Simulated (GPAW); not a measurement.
## SiC (Moissanite): one start, several treatments of the self-energy

Aim: compare treatments of exchange, screening and correlation for the gap of SiC (Moissanite).

Method: PBE and many-body steps on it, plane waves, in GPAW 26.7.0.

**Experimental background.**

- Gap 3.33 eV: band gap at cryogenic temperature; bulk crystal (literature value) (quoted in “Silicon carbide diodes for neutron detection”, 2020, arxiv:2009.14696).

## Step 1: The structure

Symmetry: P6_3mc, No. 186, hexagonal system. The conventional cell has a = 3.076 Å, b = 3.076 Å, c = 5.048 Å, α = 90.00°, β = 90.00°, γ = 120.00°. Si has 4 C at 1.87 to 1.94 Å nearest. C has 4 Si at 1.87 to 1.94 Å nearest. Farther neighbours are not listed.

Coordinates:

```cif
data_structure
_symmetry_space_group_name_H-M 'P6_3mc'
_symmetry_Int_Tables_number 186
_cell_length_a 3.0760
_cell_length_b 3.0760
_cell_length_c 5.0480
_cell_angle_alpha 90.000
_cell_angle_beta 90.000
_cell_angle_gamma 120.000
_cell_volume 41.36
loop_
_atom_site_label
_atom_site_type_symbol
_atom_site_symmetry_multiplicity
_atom_site_Wyckoff_symbol
_atom_site_fract_x
_atom_site_fract_y
_atom_site_fract_z
_atom_site_occupancy
Si1 Si 2 b 0.33333 0.66667 0.00000 1
C1 C 2 b 0.33333 0.66667 0.38500 1
```

The cell and positions come from the Crystallography Open Database and are kept as given unless a step says otherwise.

## Step 2: Empty states on the mesh, 6×6×4 mesh, 182 bands

This step: GPAW 26.7.0; DFT, PBE, plane waves, PAW.

The sums over transitions need many empty states on a uniform mesh; this step solves for them.

Contents of run.py:

```python
import json
import numpy as np
from gpaw.mpi import world
from gpaw import GPAW

calc = GPAW('gs.gpw').fixed_density(kpts={'size': (6, 6, 4), 'gamma': True},
    parallel={'domain': 1, 'band': 1},
    txt='nscf.txt')
calc.diagonalize_full_hamiltonian(nbands=182)
calc.write('full.gpw', mode='all')
res = {}
kpts = calc.get_ibz_k_points()
res['kpts'] = kpts
res['eigenvalues'] = [calc.get_eigenvalues(kpt=k) for k in range(len(kpts))]
res['n_electrons'] = calc.get_number_of_electrons()

if world.rank == 0:
    with open('result.json', 'w') as f:
        json.dump(res, f, default=lambda x: x.tolist())
```

Command:

```
$ mpirun -n 4 gpaw python run.py
```

Numbers of over 12 decimals in the logs are rounded to 6 here.

The program printed:

```text
Diagonalizing LCAO Hamiltonian
Converting LCAO to pw mode
convergence criteria:
- Maximum integral of absolute [eigenst]ate change: 4e-08 eV^2 / valence electron
maximum number of iterations: 100

SCF iterations
|iter     |     time |      energy | eigst |  dens |
|iter:   1|  |             | +1.03 |       |
|iter:   2|  |             | -0.33 |       |
|iter:   3|  |             | -1.30 |       |
[...]
|iter:   8|  |             | -6.29 |       |
|iter:   9|  |             | -7.15 |       |
|iter:  10|  |             | -7.80c|       |
SCF steps: 10
  __  _  _
 | _ |_)|_||  |
 |__||  | ||/\| - 26.7.0

Input parameters:
  mode=PW(ecut=600.0),
  convergence={'density': 1e-06, 'bands': -3},
  gpts=array([18, 18, 30]),
  kpts=MonkhorstPack(size=(6, 6, 4), gamma=True),
  maxiter=100,
  nbands=16,
  occupations=Occupations(name='fermi-dirac', width=0.001, fixmagmom=False),
  parallel={'domain': 1, 'band': 1},
  xc=XC(name='PBE')
Matrix size: 1389x1389
# Writing to full.gpw (mode='all')
  [... matrices ...]

timing:  # [seconds]
  Total: 8.621  # ━━━━━━━━━━━━━━━━━━━━━━━━━━━━━━━━━━━━━━━━━━━━━━━━━━━━━━━━━━━
```

Elapsed: 13 s, on 4 MPI ranks of Intel Xeon Platinum 8559C (Emerald Rapids), shared host; peak memory 1.6 GiB.

This step gave:

* gap: 2.315 eV
* k of the valence top: 0, 0, 0
* k of the conduction bottom: 0.3333, 0.3333, 0
* least direct gap: 4.070 eV
* k points computed: 24
* lowest point of the top converged band, above the valence top: 132.5439 eV

On this mesh the gap is 2.315 eV.

## Step 3: G0W0, Godby-Needs plasmon pole

G0W0 replaces the xc potential by the self-energy, built once from these orbitals. Only a window of levels is corrected, while the sums run over the empty bands that the input names.

This step: G0W0 with a vertex from the rALDA kernel on PBE, plane waves, PAW.

Contents of run.py:

```python
import json
import numpy as np
from gpaw.mpi import world
from gpaw.response.g0w0 import G0W0

gw = G0W0('full.gpw',
    filename='gw',
    kpts=[0, 14, 21],
    bands=(6, 10),
    ecut=150,
    nbands=172,
    integrate_gamma='WS',
    ppa=True,
    xc='rALDA',
    fxc_mode=None,
    fxc_modes=['GWP', 'GWS', 'GWG'],
    do_GW_too=True)
gw.calculate()
res = {mode: {k: v for k, v in r.items() if k != 'sigma_eskwn'}
       for mode, r in gw.all_results.items()}

if world.rank == 0:
    with open('result.json', 'w') as f:
        json.dump(res, f, default=lambda x: x.tolist())
```

Command:

```
$ mpirun -n 4 gpaw python run.py
```

The program printed:

```text
Using integrator: PointIntegrator
FrequencyGridDescriptor(from 0.000+0.000j to 0.000+27.211j eV, 2 points)
Nonperiodic BCs:  [False False False]
Using integrator: PointIntegrator
FrequencyGridDescriptor(from 0.000+0.000j to 0.000+27.211j eV, 2 points)
Nonperiodic BCs:  [False False False]
  ___  _ _ _
 |   || | | |
 | | || | | |
 |__ ||_____|
 |___|

BZ k-points: Symmetries present (total): 6

  [... matrices ...]
144 k-points: 6 x 6 x 4 Monkhorst-Pack grid + [1/12,1/12,1/8]
24 k-points in the irreducible part of the Brillouin zone
       k-points in crystal coordinates                weights
   0:     0.00000000    0.00000000    0.00000000          1/144
   1:     0.00000000    0.00000000    0.25000000          2/144
   2:     0.00000000    0.00000000    0.50000000          1/144
   3:     0.16666667    0.00000000   -0.25000000          6/144
   4:     0.16666667    0.00000000    0.00000000          6/144
   5:     0.16666667    0.00000000    0.25000000          6/144
   6:     0.16666667    0.00000000    0.50000000          6/144
   7:     0.33333333   -0.16666667    0.00000000          6/144
   8:     0.33333333   -0.16666667    0.25000000         12/144
   9:     0.33333333   -0.16666667    0.50000000          6/144
          ...
  23:     0.50000000    0.50000000    0.50000000          3/144

Distributing spins, k-points and bands (1 x 3 x 4) over 4 processes
Number of blocks: 1

Quasi particle states:
k-points (IBZ indices): [0, 14, 21]
Band range: (6, 10)
  [... matrices ...]
Computational parameters:
Plane wave cut-off: 150 eV
Number of bands: 172
Coulomb cutoff: None
Broadening: 0.1 eV

fxc modes: GW, GWG, GWP, GWS
Kernel: rALDA
Using Godby-Needs plasmon-pole approximation:
  Fitting energy: i*E0, E0 = 1.000 Hartree
Summing all q:

Calculating screened Coulomb potential
No Coulomb truncation
FrequencyGridDescriptor(from 0.000+0.000j to 0.000+27.211j eV, 2 points)
Removing empty qpoint cache files...

Calculating chi0 body with:
    Ground state adapter containing:
    Number of spins: 1
    Number of kpoints: 144
    Number of irreducible kpoints: 24
    Number of completely occupied states: 8
    Number of partially occupied states: 8
    Occupied states memory: 1.1865234375 M / cpu

    Linear response parametrization:
    q_c: [1.3877787807814457e-17, 1.3877787807814457e-17, 0.0]
    Number of frequency points: 2
    Planewave cutoff: 150.0
    Number of bands: 172
    Number of planewaves: 161
    Broadening (eta): 1e-06
    comm.size: 4
    kncomm.size: 4
    blockcomm.size: 1

    Memory estimate of potentially large arrays:
        chi0_wGG: 0.791046 M / cpu
Integrating chi0 body.

Symmetries of q_c:
    Direct symmetries (Uq -> q): 6
    Indirect symmetries (TUq -> q): 6
In total 12 allowed symmetries.

  [... matrices ...]
24 groups of equivalent kpoints. 83.333333% reduction.

Integral kind: response function
Integrating chi0 head and wings.

Symmetries of q_c:
    Direct symmetries (Uq -> q): 6
    Indirect symmetries (TUq -> q): 6
In total 12 allowed symmetries.

  [... matrices ...]
24 groups of equivalent kpoints. 83.333333% reduction.

Integral kind: response function wings
Calculating rALDA kernel at 150.0 eV cutoff
q point 0 complete
q point 1 complete
q point 2 complete
q point 3 complete
q point 4 complete
q point 5 complete
[...]
q point 9 complete
q point 10 complete
q point 11 complete
[... the further q-points ...]

Results:
f:      Occupation numbers
eps:     KS-eigenvalues [eV]
vxc:     KS vxc [eV]
exx:     Exact exchange [eV]
sigma:   Self-energies [eV]
dsigma:  Self-energy derivatives
Z:       Renormalization factors
qp:      QP-energies [eV]

k-point 0 (0): (0.000, 0.000, 0.000)                GWP
band       f     eps     vxc     exx   sigma  dsigma       Z      qp
                                                                  GWP
   6   1.000   8.277 -15.877 -18.448   1.902  -0.272   0.786   7.751
   7   1.000   8.553 -15.646 -17.980   1.679  -0.269   0.788   8.037
   8   0.000  13.177 -14.569  -9.279  -4.810  -0.248   0.801  13.562
   9   0.000  14.598 -15.027  -9.345  -5.214  -0.267   0.790  14.968
                                                                  GWS
   6   1.000   8.277 -15.877 -18.448   2.270  -0.234   0.810   8.034
   7   1.000   8.553 -15.646 -17.980   2.080  -0.232   0.812   8.347
[...]
GWG
[...]
GW
[...]
k-point 1 (14): (0.333, 0.333, 0.000)                GWP
band       f     eps     vxc     exx   sigma  dsigma       Z      qp
                                                                  GWP
[...]
GWS
[...]
GWG
[...]
GW
[...]
k-point 2 (21): (0.500, 0.500, 0.000)                GWP
band       f     eps     vxc     exx   sigma  dsigma       Z      qp
                                                                  GWP
[...]
GWS
[...]
GWG
[...]
GW
[...]
7   1.000   7.063 -15.705 -18.750   2.239  -0.260   0.794   6.424
   8   0.000  11.133 -11.987  -7.391  -4.186  -0.213   0.824  11.471
   9   0.000  12.740 -12.507  -7.626  -4.347  -0.230   0.813  13.174
```

Run time: 12 min. Hardware: 4 MPI ranks; peak memory 3.2 GiB; 47 min of CPU time.

This step gave:

| Item | Value |
| --- | --- |
| gap with the vertex in the polarisability | 2.919 eV |
| gap with the vertex in the self-energy | 3.296 eV |
| gap with the vertex in both | 3.190 eV |
| G0W0 gap on the points computed | 3.043 eV |
| least direct G0W0 gap on the computed points | 5.047 eV |
| Z at the valence top | 0.7978 |
| Z at the conduction bottom | 0.8281 |
| starting gap on the mesh | 2.315 eV |
| k of the valence top | 0, 0, 0 |
| k of the conduction bottom | 0.3333, 0.3333, 0 |

The gap on the mesh goes from 2.31 eV to 3.04 eV, a correction of +0.73 eV.

## Step 4: G0W0 with rALDA vertex

Changes to run.py since step 3:

```diff
@@ -9,4 +9,4 @@
     bands=(6, 10),
-    ecut=150,
-    nbands=172,
+    ecut=90,
+    nbands=80,
     integrate_gamma='WS',
@@ -14,5 +14,3 @@
     xc='rALDA',
-    fxc_mode=None,
-    fxc_modes=['GWP', 'GWS', 'GWG'],
-    do_GW_too=True)
+    fxc_mode='GWG')
 gw.calculate()
```

Command:

```
$ mpirun -n 4 gpaw python run.py
```

The program printed:

```text
Using integrator: PointIntegrator
FrequencyGridDescriptor(from 0.000+0.000j to 0.000+27.211j eV, 2 points)
Nonperiodic BCs:  [False False False]
Using integrator: PointIntegrator
FrequencyGridDescriptor(from 0.000+0.000j to 0.000+27.211j eV, 2 points)
Nonperiodic BCs:  [False False False]
  ___  _ _ _
 |   || | | |
 | | || | | |
 |__ ||_____|
 |___|

BZ k-points: Symmetries present (total): 6

  [... matrices ...]
144 k-points: 6 x 6 x 4 Monkhorst-Pack grid + [1/12,1/12,1/8]
24 k-points in the irreducible part of the Brillouin zone
       k-points in crystal coordinates                weights
   0:     0.00000000    0.00000000    0.00000000          1/144
   1:     0.00000000    0.00000000    0.25000000          2/144
   2:     0.00000000    0.00000000    0.50000000          1/144
[...]
9:     0.33333333   -0.16666667    0.50000000          6/144
          ...
  23:     0.50000000    0.50000000    0.50000000          3/144

Distributing spins, k-points and bands (1 x 3 x 4) over 4 processes
Number of blocks: 1

Quasi particle states:
k-points (IBZ indices): [0, 14, 21]
Band range: (6, 10)
  [... matrices ...]
Computational parameters:
Plane wave cut-off: 90 eV
Number of bands: 80
Coulomb cutoff: None
Broadening: 0.1 eV

fxc modes: GWG
Kernel: rALDA
Using Godby-Needs plasmon-pole approximation:
  Fitting energy: i*E0, E0 = 1.000 Hartree
Summing all q:

Calculating screened Coulomb potential
No Coulomb truncation
FrequencyGridDescriptor(from 0.000+0.000j to 0.000+27.211j eV, 2 points)
Removing empty qpoint cache files...

Calculating chi0 body with:
    Ground state adapter containing:
    Number of spins: 1
    Number of kpoints: 144
    Number of irreducible kpoints: 24
    Number of completely occupied states: 8
[...]
Number of planewaves: 85
    Broadening (eta): 1e-06
    comm.size: 4
    kncomm.size: 4
    blockcomm.size: 1

    Memory estimate of potentially large arrays:
        chi0_wGG: 0.220490 M / cpu
Integrating chi0 body.

Symmetries of q_c:
    Direct symmetries (Uq -> q): 6
    Indirect symmetries (TUq -> q): 6
In total 12 allowed symmetries.

  [... matrices ...]
24 groups of equivalent kpoints. 83.333333% reduction.

Integral kind: response function
Integrating chi0 head and wings.

Symmetries of q_c:
    Direct symmetries (Uq -> q): 6
    Indirect symmetries (TUq -> q): 6
In total 12 allowed symmetries.

  [... matrices ...]
24 groups of equivalent kpoints. 83.333333% reduction.

Integral kind: response function wings
Calculating rALDA kernel at 90.0 eV cutoff
q point 0 complete
q point 1 complete
q point 2 complete
[...]
q point 10 complete
q point 11 complete
[... the further q-points ...]

Results:
f:      Occupation numbers
eps:     KS-eigenvalues [eV]
vxc:     KS vxc [eV]
exx:     Exact exchange [eV]
sigma:   Self-energies [eV]
dsigma:  Self-energy derivatives
Z:       Renormalization factors
qp:      QP-energies [eV]

k-point 0 (0): (0.000, 0.000, 0.000)                GWG
band       f     eps     vxc     exx   sigma  dsigma       Z      qp
                                                                  GWG
   6   1.000   8.277 -15.877 -18.448   2.496  -0.243   0.804   8.217
   7   1.000   8.553 -15.646 -17.980   2.292  -0.241   0.806   8.519
   8   0.000  13.177 -14.569  -9.279  -4.062  -0.219   0.820  14.185
[...]
k-point 1 (14): (0.333, 0.333, 0.000)                GWG
band       f     eps     vxc     exx   sigma  dsigma       Z      qp
                                                                  GWG
[...]
k-point 2 (21): (0.500, 0.500, 0.000)                GWG
band       f     eps     vxc     exx   sigma  dsigma       Z      qp
                                                                  GWG
[...]
8   0.000  11.133 -11.987  -7.391  -3.638  -0.199   0.834  11.932
   9   0.000  12.740 -12.507  -7.626  -3.762  -0.215   0.823  13.660
```

Elapsed: 2.1 min, on 4 MPI ranks; peak memory 2.1 GiB.

This step gave:

| Property | Result |
| --- | --- |
| quasiparticle gap on the points computed | 3.053 eV |
| least direct quasiparticle gap on the computed points | 5.061 eV |
| Z at the valence top | 0.8057 |
| Z at the conduction bottom | 0.8384 |
| starting gap on the mesh | 2.315 eV |
| k of the valence top | 0, 0, 0 |
| k of the conduction bottom | 0.3333, 0.3333, 0 |

Against G0W0 in GPAW (6×6×4 mesh, 172 bands, screening to 150 eV, Godby-Needs plasmon pole), the gap moves by +0.011 eV.

## Step 5: Side by side

Times are wall times on 4 MPI ranks of Intel Xeon Platinum 8559C (Emerald Rapids), shared host, good to a factor of about two.

| run | mesh | bands | screening cutoff (eV) | DFT gap (eV) | gap on the mesh (eV) | direct (eV) | time |
| --- | --- | --- | --- | --- | --- | --- | --- |
| G0W0, Godby-Needs plasmon pole | 6×6×4 | 172 | 150 | 2.315 | 3.043 | 5.047 | 12 min |
| G0W0 with rALDA vertex | 6×6×4 | 80 | 90 | 2.315 | 3.053 | 5.061 | 2.1 min |

## Step 6: What came out

* G0W0, Godby-Needs plasmon pole: 3.043 eV
* G0W0 with rALDA vertex: 3.053 eV
* known limits: not at the basis limit

G0W0 with rALDA vertex: +0.011 eV against G0W0, Godby-Needs plasmon pole, at other bands or cutoff, so not like for like. With the rALDA kernel as a vertex the gap is 2.92 eV (in the polarisability), 3.30 eV (in the self-energy) and 3.19 eV (in both), against 3.04 eV without. Against experiment, by G0W0, Godby-Needs plasmon pole: the gap of 3.04 eV lies −0.29 eV from the measured 3.33 eV (kind not stated, quoted 2020). These are gaps on the mesh, at modest bands and cutoff. The calculation has static nuclei and no excitons; a measured gap holds zero-point and thermal motion, which mostly lowers it. Bands and cutoff are finite, so the gap is not at the basis limit. The miss can reach some tenths of an eV and take either sign; the mesh is an error of its own. These stock PAW sets were not made for GW. In the G0W0 runs levels were corrected at 3 k points alone, so a gap called «on the mesh» is the least over those, and an edge elsewhere would be missed.

[Paths, hosts, dates, memory and timing lines, banners, echoed tables and standing remarks are left out of the program output.]

[Logs are printed without paths, hosts, clocks, repeated set-up lines and the standing remarks that a program may print on its own settings, such as how far it seeks lower states.]

[Runs of the session that timed out or met a known fault of the program may be left out.]

[Hosts, paths, dates, database ids (printed as entryN), source tags and the programs' standing remarks are cut or masked in the printed files.]
